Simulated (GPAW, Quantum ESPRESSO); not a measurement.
Consider NiSe (Sederholmite, P6_3/mmc).

```xyz
4
Lattice="3.6613 0.0000 0.0000 -1.8307 3.1708 0.0000 0.0000 0.0000 5.3562" Properties=species:S:1:pos:R:3 pbc="T T T"
Se    1.8307    1.0569    4.0171
Se    0.0000    2.1139    1.3391
Ni    0.0000    0.0000    2.6781
Ni    0.0000    0.0000    0.0000
```

Absorber: atom 3, with 6 Se at 2.50 Å (octahedral, site symmetry -3m). Method: Quantum ESPRESSO XSpectra, LDA, excited-electron core hole (neutral cell), 12-atom cell with 6.3 Å between holes, 5×5×5 k points, dipole transitions, Lorentzian half width 0.72 eV up to 4 eV, rising linearly to 1.75 eV at 25 eV (not a setting of the program: the run's 0.4 eV curve was folded afterwards with a further Lorentzian).

Where do the maxima of the Ni K edge fall?

Main maxima up to 30 eV above the zero (height): 0.5 eV (0.22), 7.1 eV (1.44), 15.5 eV (1.30), 20.7 eV (1.24) and 26.3 eV (1.21). A K edge sees empty p states, which here mix into the lowest empty bands, so that weight starts at the zero. The total-energy difference is 8343.86 eV. One term is added: -28.76 eV, since the hole is spin-paired here and a spin-polarised one costs that much less in the free atom (computed apart). The photon energy is then 8315.10 eV. The tabulated edge of the element is 8333 eV. The functional leaves an error in such absolute values: in the free atom LDA prices this hole 17.6 eV below PBE (computed apart), and PBE is itself good to a few eV.

The Ni K spectrum (energy from the energy zero of the input (xe0, at the border of filled and empty states); intensity scaled to a mean of 1 over the first 20 eV; folded afterwards to Lorentzian half width 0.72 eV up to 4 eV, rising linearly to 1.75 eV at 25 eV; the points at xe0, where the cut of filled states can leave a spike, are interpolated; polarised curves are means over the symmetry-equivalent atoms):

```
E (eV)  isotropic  ε ⊥ c  ε ∥ c
  -2.0       0.07   0.08   0.07
  -1.5       0.09   0.09   0.08
  -1.0       0.10   0.11   0.10
  -0.5       0.14   0.14   0.12
   0.0       0.19   0.20   0.17
   0.5       0.22   0.23   0.20
   1.0       0.21   0.22   0.20
   1.5       0.19   0.20   0.19
   2.0       0.20   0.20   0.20
   2.5       0.24   0.24   0.24
   3.0       0.31   0.31   0.31
   3.5       0.42   0.41   0.43
   4.0       0.56   0.54   0.61
   4.5       0.69   0.65   0.76
   5.0       0.80   0.78   0.83
   5.5       0.94   0.96   0.92
   6.0       1.14   1.19   1.05
   6.5       1.34   1.39   1.24
   7.0       1.44   1.47   1.39
   7.5       1.43   1.44   1.40
   8.0       1.38   1.39   1.35
   8.5       1.29   1.30   1.28
   9.0       1.18   1.18   1.17
   9.5       1.13   1.13   1.13
  10.0       1.12   1.11   1.14
  10.5       1.12   1.10   1.15
  11.0       1.11   1.11   1.11
  11.5       1.13   1.15   1.09
  12.0       1.17   1.19   1.13
  12.5       1.21   1.23   1.17
  13.0       1.23   1.26   1.18
  13.5       1.23   1.26   1.18
  14.0       1.24   1.27   1.18
  14.5       1.26   1.29   1.21
  15.0       1.29   1.31   1.25
  15.5       1.30   1.31   1.28
  16.0       1.29   1.28   1.31
  16.5       1.27   1.25   1.32
  17.0       1.25   1.21   1.33
  17.5       1.23   1.19   1.33
  18.0       1.22   1.16   1.33
  18.5       1.21   1.15   1.32
  19.0       1.20   1.15   1.31
  19.5       1.21   1.17   1.29
  20.0       1.23   1.20   1.27
  20.5       1.24   1.23   1.26
  21.0       1.24   1.24   1.23
  21.5       1.22   1.23   1.20
  22.0       1.20   1.22   1.17
  22.5       1.19   1.21   1.15
  23.0       1.18   1.20   1.14
  23.5       1.18   1.20   1.14
  24.0       1.18   1.20   1.14
  24.5       1.19   1.20   1.16
  25.0       1.19   1.20   1.18
  25.5       1.20   1.20   1.20
  26.0       1.21   1.20   1.21
  26.5       1.21   1.21   1.21
  27.0       1.20   1.20   1.19
  27.5       1.18   1.18   1.17
  28.0       1.16   1.16   1.16
  28.5       1.15   1.14   1.15
  29.0       1.13   1.13   1.14
  29.5       1.12   1.12   1.14
  30.0       1.12   1.11   1.14
  30.5       1.13   1.11   1.15
  31.0       1.14   1.12   1.17
  31.5       1.15   1.13   1.19
  32.0       1.16   1.14   1.20
```

The unit cell's mesh shows no gap over 0.35 eV. That is right for a metallic compound; for a small-gap or correlated insulator it would be the fault of the functional or of the assumed magnetic order, and the hole would be screened too well. Quadrupole 1s→3d transitions, which feed the pre-edge, are not in the dipole spectrum. The starting moments shrank to 0.00 μB or less, so this is hardly a magnetic state. The holes are only 6.3 Å apart, so the shape is probably not converged with cell size; no larger cell was run here. Lifetime broadening is put in by hand, and intensities beyond about 20 eV depend on it and on the partial waves. The structure is a published determination, not relaxed.

Run times and hardware (NiSe, cutoff 47 Ry), all on 4 MPI ranks of Arm Neoverse V1, shared host:

| program | run | level | atoms | k-mesh | core hole | wall time |
| --- | --- | --- | --- | --- | --- | --- |
| Quantum ESPRESSO's pw.x | SCF | LDA, spin-polarised | 4 | 8×8×5 | – | 22 s |
| Quantum ESPRESSO's pw.x | SCF | LDA, spin-polarised | 12 | 5×5×5 | XCH | 3.7 min |
| Quantum ESPRESSO's xspectra.x | absorption spectrum | LDA | 12 | 5×5×5 | XCH | 9 min |

Each time is that of one step. Some steps read the files of earlier runs, which need not all be listed here.

[Banner, clock and machine lines of the logs are left out without a mark of their own.]

[Logs are printed without paths, hosts, clocks, repeated set-up lines and the standing remarks that a program may print on its own settings, such as how far it seeks lower states.]

[Hosts, paths, dates, database ids (printed as entryN), source tags and the programs' standing remarks are cut or masked in the printed files.]

[Lists of maxima count a maximum above −3 eV only where it reaches 4 % of the highest in the window and stands out from its surroundings by 2 % of it (1.5 % where it reaches 55 %); shoulders and weaker maxima are passed over, and of the rest the first, up to two pre-edge ones and the few strongest are named.]

[This study's Quantum ESPRESSO runs used version 7.5.]
